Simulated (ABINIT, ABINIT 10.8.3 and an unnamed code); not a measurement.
# Do two plane-wave codes agree on Ga2O3 (C2/m)?

Wanted: a cross-check of GW on Ga2O3 (C2/m) between programs and kinds of potentials.

Main program and level: ABINIT 10.8.3 and the unnamed code; PBE and many-body steps on it, plane waves.

## (1) Starting point

It takes space group C2/m (No. 12, monoclinic). The conventional cell has a = 12.214 Å, b = 3.037 Å, c = 5.798 Å, α = 90.00°, β = 103.83°, γ = 90.00°. Nearest to Ga lie 4 O at 1.83 to 1.86 Å. Ga has 6 O at 1.94 to 2.07 Å nearest. Nearest to O lie 3 Ga at 1.83 to 1.94 Å. O has 4 Ga at 1.86 to 2.07 Å nearest. Nearest to O lie 3 Ga at 1.83 to 1.94 Å. Farther neighbours and most contacts between anions are not listed.

The cell and positions come from the Crystallography Open Database and are kept as given unless a step says otherwise.

## (2) Empty states on the mesh, 4×4×2 mesh, 325 bands

This step: ABINIT 10.8.3; DFT, PBE, plane waves, norm-conserving pseudopotentials.

The sums over transitions need many empty states on a uniform mesh; this step solves for them.

run.abi

```
acell 3*1.0 Angstrom
rprim 
  6.107000000000 -1.518550000000 0.000000000000
  6.107000000000 1.518550000000 0.000000000000
  -1.385988895900 0.000000000000 5.630008738000
ntypat 2
znucl 31 8
natom 10
typat 1 1 1 1 2 2 2 2 2 2
xred 
  0.090500000000 0.090500000000 0.794600000000
  0.909500000000 0.909500000000 0.205400000000
  0.658660000000 0.658660000000 0.314020000000
  0.341340000000 0.341340000000 0.685980000000
  0.164500000000 0.164500000000 0.109800000000
  0.835500000000 0.835500000000 0.890200000000
  0.173300000000 0.173300000000 0.563200000000
  0.826700000000 0.826700000000 0.436800000000
  0.495900000000 0.495900000000 0.256600000000
  0.504100000000 0.504100000000 0.743400000000
pp_dirpath "pseudos"
pseudos "Ga.upf, O.upf"
ecut 45
ngkpt 4 4 2
nshiftk 1
shiftk 0 0 0
kptopt 1
chksymbreak 0
iscf -2
irdden 1
istwfk *1
nband 325
nbdbuf 28
tolwfr 1e-09
nstep 60
prtvol 0
indata_prefix "in"
outdata_prefix "out"
tmpdata_prefix "tmp"
```

The run is started by

```
$ OMP_NUM_THREADS=1 mpirun -n 16 abinit run.abi > log
```

Numbers of over 12 decimals in the logs are rounded to 6 here.

Log:

```text
.Version 10.8.3 of ABINIT. v10.8.2 released Aug 2026.

 Symmetries : space group C2/m (# 12); Bravais mC (1-face-center monocl.)
[... echo of the input left out ...]
== DATASET  1 ==================================================================
-   mpi_nproc: 16, omp_nthreads: 1 (-1 if OMP is not activated)
-    --> not optimal distribution: autoparal keyword recommended in input file <--

--- !DatasetInfo
iteration_state: {dtset: 1, }
dimensions: {natom: 10, nkpt: 14, mband: 325, nsppol: 1, nspinor: 1, nspden: 1, mpw: 10196, }
[...]
3.62405    3.63160    3.64876    3.67827    3.68071    3.68552    3.70481    3.71121
   3.71475    3.74046    3.74829    3.75452    3.75504    3.76005    3.76758    3.78910
   3.80240    3.80835    3.81947    3.83233    3.85243
 prteigrs : prtvol=0 or 1, do not print more k-points.

== END DATASET(S) ==============================================================
================================================================================

 -outvars: echo values of variables after computation  --------
            nband         325
             nkpt          14
          spgroup          12
 [... the other variables as echoed above ...]

 Calculation completed.
```

Wall time 6.8 min (16 MPI ranks of Arm Neoverse N1, shared host); peak memory 2.4 GiB; 1.8 h of CPU time.

Numbers from this step:

```yaml
gap: 2.462 eV
k_of_the_valence_top: 0.5, 0.5, 0.5
k_of_the_conduction_bottom: 0, 0, 0
least_direct_gap: 2.480 eV
k_points_computed: 14
lowest_point_of_the_top_converged_band_above_the_valence_top: 91.3018 eV
```

On this mesh the gap is 2.462 eV.

The density comes from a self-consistent run that is not shown.

## (3) Screening, 4×4×2 mesh, 156 bands, screening to 114.3 eV

The RPA dielectric matrix is built and inverted for each q.

This step: RPA screening on PBE, plane waves, norm-conserving pseudopotentials.

run.abi, as its differences from that of step 2:

```diff
@@ -28,10 +28,11 @@
 chksymbreak 0
-iscf -2
-irdden 1
 istwfk *1
-nband 325
-nbdbuf 28
-tolwfr 1e-09
-nstep 60
-prtvol 0
+occopt 1
+irdwfk 1
+optdriver 3
+nband 156
+ecuteps 4.2
+inclvkb 2
+awtr 1
+symchi 1
 indata_prefix "in"
```

Log:

```text
.Version 10.8.3 of ABINIT. v10.8.2 released Aug 2026.

 Symmetries : space group C2/m (# 12); Bravais mC (1-face-center monocl.)
[... echo of the input left out ...]
== DATASET  1 ==================================================================
-   mpi_nproc: 16, omp_nthreads: 1 (-1 if OMP is not activated)

--- !DatasetInfo
iteration_state: {dtset: 1, }
dimensions: {natom: 10, nkpt: 14, mband: 156, nsppol: 1, nspinor: 1, nspden: 1, mpw: 10196, }
cutoff_energies: {ecut:  45.0, pawecutdg:  -1.0, }
electrons: {nelect:   1.20000000E+02, charge:   0.00000000E+00, occopt:   1.00000000E+00, tsmear:   1.00000000E-02, }

 SCREENING: Calculation of the susceptibility and dielectric matrices

 Based on a program developped by R.W. Godby, V. Olevano, G. Onida, and L. Reining.
 Incorporated in ABINIT by V. Olevano, G.-M. Rignanese, and M. Torrent.
.Using double precision arithmetic ; gwpc =  8

[... cell and pseudopotentials left out ...]
--------------------------------------------------------------------------------

 ==== K-mesh for the wavefunctions ====
 Number of points in the irreducible wedge :    14
[... list of points left out ...]
 Together with  4 symmetry operations and time-reversal symmetry
 yields    32 points in the full Brillouin Zone.

 ==== Q-mesh for the screening function ====
 Number of points in the irreducible wedge :    14
[... list of points left out ...]
 Together with  4 symmetry operations and time-reversal symmetry
 yields    32 points in the full Brillouin Zone.

 setmesh: FFT mesh size selected  =    45x   45x   45
          total number of points  =        91125

 vcoul_init : cutoff-mode = AUXILIARY_FUNCTION
 q-points for optical limit:   1
     1)      0.000010    0.000020    0.000030

- screening: taking advantage of time-reversal symmetry
- Maximum band index for partially occupied states nbvw = 60
- Remaining bands to be divided among processors   nbcw = 96
- Number of bands treated by each node ~6

 Number of electrons calculated from density =  120.0000; Expected =  120.0000
 average of density, n =  0.170290
 r_s =    1.1192
 omega_plasma =   39.8061 [eV]

 calculating chi0 at frequencies [eV] :
  1    0.000000E+00    0.000000E+00
  2    0.000000E+00    3.980612E+01

--------------------------------------------------------------------------------
  q-point number  1        q = ( 0.000000, 0.000000, 0.000000) [r.l.u.]
--------------------------------------------------------------------------------
[... chi0 elements left out ...]
 For q-point:  0.000010 0.000020 0.000030
  dielectric constant =   4.1141
  dielectric constant without local fields =   4.3236

  Average fulfillment of the sum rule on Im[epsilon] for q-point    1 :     29.37  [%]
[... wings left out ...]
  q-point number  2        q = ( 0.250000, 0.000000, 0.000000) [r.l.u.]
--------------------------------------------------------------------------------
[... chi0 elements left out ...]
  Average fulfillment of the sum rule on Im[epsilon] for q-point    2 :     32.23  [%]

 [... 12 further q-points ...]
```

Run time: 12 min. Hardware: 16 MPI ranks; peak memory 26 GiB.

This step gave:

* ε∞ with local fields, on this mesh, along the program's q direction: 4.114
* the same without local fields: 4.324
* plasma frequency: 39.81 eV
* plane waves in the screening matrix: 295

Local fields lower ε∞ by 5 %. On a Γ-centred mesh this coarse the value itself is usually too large, while a short band sum pulls it down.

## (4) ABINIT, norm-conserving, Godby-Needs plasmon pole

The self-energy is evaluated for the states that the input lists, and the levels follow from it, in one-shot runs by the linearised quasiparticle equation.

This step: G0W0 on PBE, plane waves, norm-conserving pseudopotentials.

run.abi, as its differences from that of step 3:

```diff
@@ -31,8 +31,17 @@
 irdwfk 1
-optdriver 3
+optdriver 4
 nband 156
+gwcalctyp 0
+ecutsigx 45
+symsigma 1
+nkptgw 2
+kptgw 
+  0.5000000000 0.5000000000 0.5000000000
+  0.0000000000 0.0000000000 0.0000000000
+bdgw 
+  59 62
+  59 62
 ecuteps 4.2
-inclvkb 2
-awtr 1
-symchi 1
+irdscr 1
+ppmodel 1
 indata_prefix "in"
```

Log:

```text
.Version 10.8.3 of ABINIT. v10.8.2 released Aug 2026.

 Symmetries : space group C2/m (# 12); Bravais mC (1-face-center monocl.)
[... echo of the input left out ...]
== DATASET  1 ==================================================================
-   mpi_nproc: 16, omp_nthreads: 1 (-1 if OMP is not activated)

--- !DatasetInfo
iteration_state: {dtset: 1, }
dimensions: {natom: 10, nkpt: 14, mband: 156, nsppol: 1, nspinor: 1, nspden: 1, mpw: 10196, }
cutoff_energies: {ecut:  45.0, pawecutdg:  -1.0, }
electrons: {nelect:   1.20000000E+02, charge:   0.00000000E+00, occopt:   1.00000000E+00, tsmear:   1.00000000E-02, }

 SIGMA: Calculation of the GW corrections

 Based on a program developped by R.W. Godby, V. Olevano, G. Onida, and L. Reining.
 Incorporated in ABINIT by V. Olevano, G.-M. Rignanese, and M. Torrent.
.Using double precision arithmetic ; gwpc =  8

[... cell and pseudopotentials left out ...]
--------------------------------------------------------------------------------

 ==== K-mesh for the wavefunctions ====
 Number of points in the irreducible wedge :    14
[... list of points left out ...]
 Together with  4 symmetry operations and time-reversal symmetry
 yields    32 points in the full Brillouin Zone.

 ==== Q-mesh for screening function ====
 Number of points in the irreducible wedge :    14
[... list of points left out ...]
 Together with  4 symmetry operations and time-reversal symmetry
 yields    32 points in the full Brillouin Zone.

 vcoul_init : cutoff-mode = AUXILIARY_FUNCTION
 q-points for optical limit:   1
     1)      0.000010    0.000020    0.000030
 setmesh: FFT mesh size selected  =    72x   72x   72
          total number of points  =       373248

 Number of electrons calculated from density =  120.0000; Expected =  120.0000
 average of density, n =  0.170290
 r_s =    1.1192
 omega_plasma =   39.8061 [eV]

 === KS Band Gaps ===
  >>>> For spin  1
   Minimum direct gap =   2.4801 [eV], located at k-point      :   0.0000  0.0000  0.0000
   Fundamental gap    =   2.4620 [eV], Top of valence bands at :   0.5000  0.5000  0.5000
                                       Bottom of conduction at :   0.0000  0.0000  0.0000
 SIGMA fundamental parameters:
 PLASMON POLE MODEL  1
 number of plane-waves for SigmaX                10161
 number of plane-waves for SigmaC and W            295
 number of plane-waves for wavefunctions         10161
 number of bands                                   156
 number of independent spin polarizations            1
 number of spinorial components                      1
 number of k-points in IBZ                          14
 number of q-points in IBZ                          14
 number of symmetry operations                       4
 number of k-points in BZ                           32
 number of q-points in BZ                           32
 number of frequencies for dSigma/dE                 9
 frequency step for dSigma/dE [eV]                0.25
 number of omega for Sigma on real axis              0
 max omega for Sigma on real axis  [eV]           0.00
 zcut for avoiding poles [eV]                     0.10

 EPSILON^-1 parameters (SCR file):
 dimension of the eps^-1 matrix on file            295
 dimension of the eps^-1 matrix used               295
 number of plane-waves for wavefunctions         10161
 number of bands                                   156
 number of q-points in IBZ                          14
 number of frequencies                               2
 number of real frequencies                          1
 number of imag frequencies                          1

 matrix elements of self-energy operator (all in [eV])

 Perturbative Calculation

--- !SelfEnergy_ee
iteration_state: {dtset: 1, }
kpoint     : [   0.500,    0.500,    0.500, ]
spin       : 1
KS_gap     :    5.235
QP_gap     :    7.339
Delta_QP_KS:    2.104
data: !SigmaeeData |
     Band     E0 <VxcDFT>   SigX SigC(E0)      Z dSigC/dE  Sig(E)    E-E0       E
       59   4.568 -20.571 -26.474   5.117   0.796  -0.257 -21.197  -0.625   3.943
       60   5.156 -20.427 -26.459   5.280   0.793  -0.261 -21.023  -0.596   4.559
       61  10.390 -16.867 -11.909  -3.150   0.834  -0.199 -15.360   1.507  11.898
       62  10.522 -16.255 -11.224  -3.256   0.833  -0.201 -14.777   1.478  12.000

--- !SelfEnergy_ee
iteration_state: {dtset: 1, }
kpoint     : [   0.000,    0.000,    0.000, ]
spin       : 1
KS_gap     :    2.480
QP_gap     :    4.056
Delta_QP_KS:    1.576
data: !SigmaeeData |
     Band     E0 <VxcDFT>   SigX SigC(E0)      Z dSigC/dE  Sig(E)    E-E0       E
       59   4.876 -20.620 -26.337   5.003   0.795  -0.257 -21.188  -0.568   4.308
       60   5.138 -20.974 -26.969   5.255   0.795  -0.258 -21.562  -0.588   4.549
       61   7.618 -15.106 -10.903  -3.034   0.844  -0.184 -14.119   0.988   8.605
       62  10.904 -15.896 -10.510  -3.520   0.837  -0.195 -14.336   1.560  12.465

== END DATASET(S) ==============================================================
================================================================================

 -outvars: echo values of variables after computation  --------
           etotal      0.0000000000E+00
            nband         156
             nkpt          14
          spgroup          12
 [... the other variables as echoed above ...]

 Calculation completed.
```

Elapsed: 23 s, on 16 MPI ranks; peak memory 9.8 GiB.

Numbers from this step:

```yaml
g0w0_gap_on_the_points_computed: 4.046 eV
starting_gap_on_the_mesh: 2.462 eV
k_of_the_valence_top: 0.5, 0.5, 0.5
k_of_the_conduction_bottom: 0, 0, 0
z_at_the_valence_top: 0.793
z_at_the_conduction_bottom: 0.844
least_direct_g0w0_gap_on_the_computed_points: 4.056 eV
```

The gap on the mesh goes from 2.46 eV to 4.05 eV, a correction of +1.58 eV.

## (5) Screening, 4×4×2 mesh, 156 bands, screening to 114.3 eV

This step: RPA screening on PBE, plane waves, norm-conserving pseudopotentials.

run.abi, as its differences from that of step 4:

```diff
@@ -31,17 +31,14 @@
 irdwfk 1
-optdriver 4
+optdriver 3
 nband 156
-gwcalctyp 0
-ecutsigx 45
-symsigma 1
-nkptgw 2
-kptgw 
-  0.5000000000 0.5000000000 0.5000000000
-  0.0000000000 0.0000000000 0.0000000000
-bdgw 
-  59 62
-  59 62
 ecuteps 4.2
-irdscr 1
-ppmodel 1
+inclvkb 2
+awtr 1
+symchi 1
+gwcalctyp 2
+nfreqre 16
+freqremax 40 eV
+nfreqim 8
+spmeth 1
+nomegasf 120
 indata_prefix "in"
```

Log:

```text
.Version 10.8.3 of ABINIT. v10.8.2 released Aug 2026.

 Symmetries : space group C2/m (# 12); Bravais mC (1-face-center monocl.)
[... echo of the input left out ...]
== DATASET  1 ==================================================================
-   mpi_nproc: 16, omp_nthreads: 1 (-1 if OMP is not activated)

--- !DatasetInfo
iteration_state: {dtset: 1, }
dimensions: {natom: 10, nkpt: 14, mband: 156, nsppol: 1, nspinor: 1, nspden: 1, mpw: 10196, }
cutoff_energies: {ecut:  45.0, pawecutdg:  -1.0, }
electrons: {nelect:   1.20000000E+02, charge:   0.00000000E+00, occopt:   1.00000000E+00, tsmear:   1.00000000E-02, }

 SCREENING: Calculation of the susceptibility and dielectric matrices

 Based on a program developped by R.W. Godby, V. Olevano, G. Onida, and L. Reining.
 Incorporated in ABINIT by V. Olevano, G.-M. Rignanese, and M. Torrent.
.Using double precision arithmetic ; gwpc =  8

[... cell and pseudopotentials left out ...]
--------------------------------------------------------------------------------

 ==== K-mesh for the wavefunctions ====
 Number of points in the irreducible wedge :    14
[... list of points left out ...]
 Together with  4 symmetry operations and time-reversal symmetry
 yields    32 points in the full Brillouin Zone.

 ==== Q-mesh for the screening function ====
 Number of points in the irreducible wedge :    14
[... list of points left out ...]
 Together with  4 symmetry operations and time-reversal symmetry
 yields    32 points in the full Brillouin Zone.

 setmesh: FFT mesh size selected  =    45x   45x   45
          total number of points  =        91125

 vcoul_init : cutoff-mode = AUXILIARY_FUNCTION
 q-points for optical limit:   1
     1)      0.000010    0.000020    0.000030

- screening: taking advantage of time-reversal symmetry
- Maximum band index for partially occupied states nbvw = 60
- Remaining bands to be divided among processors   nbcw = 96
- Number of bands treated by each node ~6

 Number of electrons calculated from density =  120.0000; Expected =  120.0000
 average of density, n =  0.170290
 r_s =    1.1192
 omega_plasma =   39.8061 [eV]

 calculating chi0 at frequencies [eV] :
  1    0.000000E+00    0.000000E+00
  2    2.666667E+00    0.000000E+00
  3    5.333333E+00    0.000000E+00
[...]
23    0.000000E+00    1.013793E+02
 24    0.000000E+00    1.427431E+02

--------------------------------------------------------------------------------
  q-point number  1        q = ( 0.000000, 0.000000, 0.000000) [r.l.u.]
--------------------------------------------------------------------------------
[... chi0 elements left out ...]
  [... further frequencies ...]

 No. of calculated frequencies >  15, stop printing
 For q-point:  0.000010 0.000020 0.000030
  dielectric constant =   4.1870
  dielectric constant without local fields =   4.4014

  Average fulfillment of the sum rule on Im[epsilon] for q-point    1 :     29.37  [%]
[... wings left out ...]
  q-point number  2        q = ( 0.250000, 0.000000, 0.000000) [r.l.u.]
--------------------------------------------------------------------------------
[... chi0 elements left out ...]
  [... further frequencies ...]

 No. of calculated frequencies >  15, stop printing
  Average fulfillment of the sum rule on Im[epsilon] for q-point    2 :     32.23  [%]

 [... 12 further q-points ...]
```

Run time: 16 min. Hardware: 16 MPI ranks; peak memory 28 GiB.

This step gave:

```
ε∞ with local fields, on this mesh, along the program's q direction : 4.187
the same without local fields                                       : 4.401
plasma frequency                                                    : 39.81 eV
plane waves in the screening matrix                                 : 295
```

(Continued in part 2 of 3.)

[Paths, hosts, dates, memory and timing lines, banners, echoed tables and standing remarks are left out of the program output.]

[Logs are printed without paths, hosts, clocks, repeated set-up lines and the standing remarks that a program may print on its own settings, such as how far it seeks lower states.]

[Runs of the session that timed out or met a known fault of the program may be left out.]

[Hosts, paths, dates, database ids (printed as entryN), source tags and the programs' standing remarks are cut or masked in the printed files.]

[G0W0 gaps are taken among the corrected bands and points alone; a level outside them can change the order at an edge.]

[Where the unnamed code stands beside ABINIT at settings called matched, ABINIT's density can come from a denser mesh and the files from another edition; pairs whose starting gaps differed by over 0.03 eV were left out, so agreement reads better than it is.]
